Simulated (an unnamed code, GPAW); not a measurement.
# BeH2S2 (model structure): convergence and level of theory in optics, part 2 of 2

Settings are changed, step by step, from a base run on BeH2S2 (model structure). The cell was made here by substitution or stacking, whether or not such a phase is known. It was built so: All Mg replaced by Be and O replaced by S in the C2/m structure of MgH2O2. The cell is first relaxed with the unnamed code.

GPAW 26.7.0; DFT, RPBE, plane-wave PAW (GPAW data sets), scalar-relativistic, RPA, optical limit.

So far, electronic dielectric constant ε∞, mean over x, y and z (by symmetry where fewer were run): step 5 (dielectric function, RPA) 3.36.

**7. Bootstrap kernel with scissors of 1 eV**

A long-range kernel whose strength is iterated with ε.

This step: DFT, RPBE, plane-wave PAW (GPAW data sets), scalar-relativistic, linear-response TDDFT with the bootstrap kernel, optical limit (GPAW 26.7.0).

File df.py:

```python
from gpaw.response.df import DielectricFunction

df = DielectricFunction('full.gpw', frequencies={'type': 'nonlinear', 'domega0': 0.03, 'omega2': 8},
                        ecut=50,
                        eta=0.2,
                        nbands=37,
                        eshift=1,
                        txt='df.txt')
for direction in ['x']:
    df.get_dielectric_function(xc='Bootstrap', direction=direction, filename=f'df_{direction}.csv')
```

The run is started by

```console
$ OMP_NUM_THREADS=1 python df.py
```

The program printed:

```text
Using integrator: PointIntegrator
NonLinearFrequencyDescriptor(from 0.000 to 39.119 eV, 432 points)
Nonperiodic BCs:  [False False False]
Using integrator: PointIntegrator
NonLinearFrequencyDescriptor(from 0.000 to 39.119 eV, 432 points)
Nonperiodic BCs:  [False False False]

Calculating chi0 body with:
    Ground state adapter containing:
    Number of spins: 1
    Number of kpoints: 256
    Number of irreducible kpoints: 78
    Number of completely occupied states: 8
    Number of partially occupied states: 8

    Linear response parametrization:
    q_c: [0.0, 0.0, 0.0]
[...]
Calculating chi0 optical extensions with:
    Ground state adapter containing:
    Number of spins: 1
    Number of kpoints: 256
    Number of irreducible kpoints: 78
    Number of completely occupied states: 8
    Number of partially occupied states: 8

    Linear response parametrization:
    Number of frequency points: 432
    Planewave cutoff: 50.0
    Number of bands: 37
    Number of planewaves: 69
    Broadening (eta): 0.2
Integrating chi0 head and wings.

Symmetries of q_c:
    Direct symmetries (Uq -> q): 4
    Indirect symmetries (TUq -> q): 0
In total 4 allowed symmetries.

78 groups of equivalent kpoints. 69.53125% reduction.

Integral kind: spectral function wings
```

This step gave:

| Property | Result |
| --- | --- |
| electronic dielectric constant ε∞ along x | 4.101 |
| centre of weight of the strongest loss peak in the window | 17.69 eV |

The Im ε has structure finer than the step of the table below, so its rows give means over 0.5 eV, whole bins alone (the curve runs from 0 to 20.7 eV). Peaks (eV: height): base run 4.47: 3.17, 6.44: 7.92, 7.67: 5.47; bootstrap kernel with scissors of 1 eV 5.37: 6.05, 7.21: 10.0.

The runs together. Table of Im ε by photon energy; means over each step:

| photon energy (eV) | base run | bootstrap kernel with scissors of 1 eV |
| --- | --- | --- |
| 0.5 | 0.0156 | 0.0147 |
| 1.0 | 0.0337 | 0.0309 |
| 1.5 | 0.0587 | 0.0507 |
| 2.0 | 0.104 | 0.0777 |
| 2.5 | 0.261 | 0.120 |
| 3.0 | 0.737 | 0.207 |
| 3.5 | 1.11 | 0.542 |
| 4.0 | 1.39 | 1.58 |
| 4.5 | 2.65 | 2.29 |
| 5.0 | 1.57 | 3.21 |
| 5.5 | 2.47 | 4.78 |
| 6.0 | 4.33 | 3.06 |
| 6.5 | 6.95 | 5.95 |
| 7.0 | 4.52 | 8.89 |
| 7.5 | 4.95 | 6.69 |
| 8.0 | 4.17 | 3.93 |
| 8.5 | 2.65 | 4.37 |
| 9.0 | 2.29 | 2.86 |
| 9.5 | 1.99 | 2.00 |
| 10.0 | 1.94 | 1.85 |
| 10.5 | 1.86 | 1.69 |
| 11.0 | 1.75 | 1.66 |
| 11.5 | 1.61 | 1.63 |
| 12.0 | 1.39 | 1.48 |
| 12.5 | 1.19 | 1.39 |
| 13.0 | 1.15 | 1.17 |
| 13.5 | 1.18 | 1.04 |
| 14.0 | 1.14 | 1.04 |
| 14.5 | 1.15 | 1.04 |
| 15.0 | 1.04 | 1.01 |
| 15.5 | 0.666 | 1.00 |
| 16.0 | 0.581 | 0.864 |
| 16.5 | 0.545 | 0.558 |
| 17.0 | 0.489 | 0.507 |
| 17.5 | 0.420 | 0.481 |
| 18.0 | 0.397 | 0.436 |
| 18.5 | 0.408 | 0.378 |
| 19.0 | 0.376 | 0.367 |
| 19.5 | 0.367 | 0.378 |
| 20.0 | 0.351 | 0.350 |

ε∞ along x goes from 3.77 to 4.10 and the centre of weight of the strongest loss peak goes from 16.9 to 17.7 eV. Kernel and scissors change together here, so their effects are mixed.

**8. Local-field cutoff, 130 eV**

The size of the dielectric matrix is changed.

This step: DFT, RPBE, plane-wave PAW (GPAW data sets), scalar-relativistic, RPA, optical limit (GPAW 26.7.0).

File df.py:

```python
from gpaw.response.df import DielectricFunction

df = DielectricFunction('full.gpw', frequencies={'type': 'nonlinear', 'domega0': 0.03, 'omega2': 8},
                        ecut=130,
                        eta=0.2,
                        nbands=37,
                        txt='df.txt')
for direction in ['z']:
    df.get_dielectric_function(xc='RPA', direction=direction, filename=f'df_{direction}.csv')
```

The run is started by

```console
$ OMP_NUM_THREADS=1 python df.py
```

The program printed:

```text
Using integrator: PointIntegrator
NonLinearFrequencyDescriptor(from 0.000 to 39.119 eV, 432 points)
Nonperiodic BCs:  [False False False]
Using integrator: PointIntegrator
NonLinearFrequencyDescriptor(from 0.000 to 39.119 eV, 432 points)
Nonperiodic BCs:  [False False False]

Calculating chi0 body with:
    Ground state adapter containing:
    Number of spins: 1
    Number of kpoints: 256
    Number of irreducible kpoints: 78
    Number of completely occupied states: 8
    Number of partially occupied states: 8

    Linear response parametrization:
    q_c: [0.0, 0.0, 0.0]
[...]
Calculating chi0 optical extensions with:
    Ground state adapter containing:
    Number of spins: 1
    Number of kpoints: 256
    Number of irreducible kpoints: 78
    Number of completely occupied states: 8
    Number of partially occupied states: 8

    Linear response parametrization:
    Number of frequency points: 432
    Planewave cutoff: 130.0
    Number of bands: 37
    Number of planewaves: 285
    Broadening (eta): 0.2
Integrating chi0 head and wings.

Symmetries of q_c:
    Direct symmetries (Uq -> q): 4
    Indirect symmetries (TUq -> q): 0
In total 4 allowed symmetries.

78 groups of equivalent kpoints. 69.53125% reduction.

Integral kind: spectral function wings
```

This step gave:

| Quantity | Value |
| --- | --- |
| electronic dielectric constant ε∞ along z | 2.506 |

The runs together. The Im ε by photon energy; read off at these points:

| photon energy (eV) | base run | local-field cutoff, 130 eV |
| --- | --- | --- |
| 0.00 | 0 | 0 |
| 0.50 | 0.00391 | 0.00376 |
| 1.00 | 0.00812 | 0.00780 |
| 1.50 | 0.0130 | 0.0125 |
| 2.00 | 0.0193 | 0.0186 |
| 2.50 | 0.0286 | 0.0275 |
| 3.00 | 0.0465 | 0.0451 |
| 3.50 | 0.117 | 0.115 |
| 4.00 | 0.288 | 0.283 |
| 4.50 | 0.432 | 0.423 |
| 5.00 | 0.435 | 0.425 |
| 5.50 | 0.617 | 0.597 |
| 6.00 | 0.711 | 0.678 |
| 6.50 | 0.994 | 0.924 |
| 7.00 | 1.27 | 1.17 |
| 7.50 | 1.56 | 1.45 |
| 7.67 | 1.63 | 1.52 |
| 8.00 | 1.38 | 1.30 |
| 8.50 | 1.82 | 1.69 |
| 8.77 | 2.32 | 2.18 |
| 9.00 | 2.25 | 2.13 |
| 9.50 | 2.07 | 1.99 |
| 10.00 | 1.88 | 1.77 |
| 10.50 | 2.52 | 2.29 |
| 11.00 | 2.56 | 2.44 |
| 11.50 | 2.59 | 2.50 |
| 12.00 | 2.60 | 2.45 |
| 12.50 | 2.81 | 2.65 |
| 13.00 | 2.84 | 2.67 |
| 13.25 | 3.03 | 2.95 |
| 13.50 | 2.97 | 2.95 |
| 13.69 | 2.99 | 3.00 |
| 14.00 | 2.49 | 2.51 |
| 14.50 | 2.08 | 2.16 |
| 15.00 | 1.75 | 1.83 |
| 15.50 | 1.53 | 1.66 |
| 16.00 | 1.13 | 1.19 |
| 16.50 | 1.22 | 1.29 |
| 17.00 | 0.872 | 0.943 |
| 17.50 | 0.657 | 0.692 |
| 18.00 | 0.653 | 0.685 |
| 18.50 | 0.601 | 0.634 |
| 19.00 | 0.536 | 0.581 |
| 19.50 | 0.522 | 0.560 |
| 20.00 | 0.454 | 0.479 |
| 20.50 | 0.459 | 0.491 |

ε∞ along z goes from 2.55 to 2.51.

**9. The ladder**

Missteps, static runs and runs along another axis are left out of this table.

The runs compared:

| no. | run | electronic dielectric constant ε∞ along x |
| --- | --- | --- |
| 1 | dielectric function, RPA | 3.769 |
| 2 | broadening, 0.5 eV | 3.754 |
| 3 | bootstrap kernel with scissors of 1 eV | 4.101 |

**10. Summary of results**

```yaml
electronic_dielectric_constant_eps_infinity_mean_over_x_y_and_z_by_symmetry_where_fewer_were_run_rpa: 3.36
centre_of_weight_of_the_strongest_loss_peak_in_the_window_first_axis: 16.9 eV
```

ε∞ moves most in “bootstrap kernel with scissors of 1 eV, E ∥ x” (+9 %) and “local-field cutoff, 130 eV, E ∥ z” (-2 %). It changes by under 1 % in “broadening, 0.5 eV, E ∥ x”. On the mesh the gap is 2.48 eV and the least direct gap 2.80 eV, so on this mesh the band edges lie at different points. Across the runs of step 9 the electronic dielectric constant ε∞ along x runs from 3.75 (broadening, 0.5 eV) to 4.10 (bootstrap kernel with scissors of 1 eV). In the base spectrum excitons and phonon-assisted transitions are missing; RPBE gaps are as a rule too small, which pulls the onset down and ε∞ up. Long-range and bootstrap kernels model the attraction of electron and hole only roughly. The curves end at 21 eV, about where the summed bands run out. The cell grew by 61 % in the relaxation, which can come from the guessed start or, where layers or molecules are weakly bound, from the missing dispersion term; a larger cell lowers ε. In the base run the sum runs over mesh points 0.25 Å⁻¹ apart with no interpolation, so peaks are partly noise of the mesh and static values carry its error.

[Machine, clock and banner lines and Python warnings are left out of the logs.]

[Logs are printed without paths, hosts, clocks, repeated set-up lines and the standing remarks that a program may print on its own settings, such as how far it seeks lower states.]

[Hosts, paths, dates, database ids (printed as entryN), source tags and the programs' standing remarks are cut or masked in the printed files.]
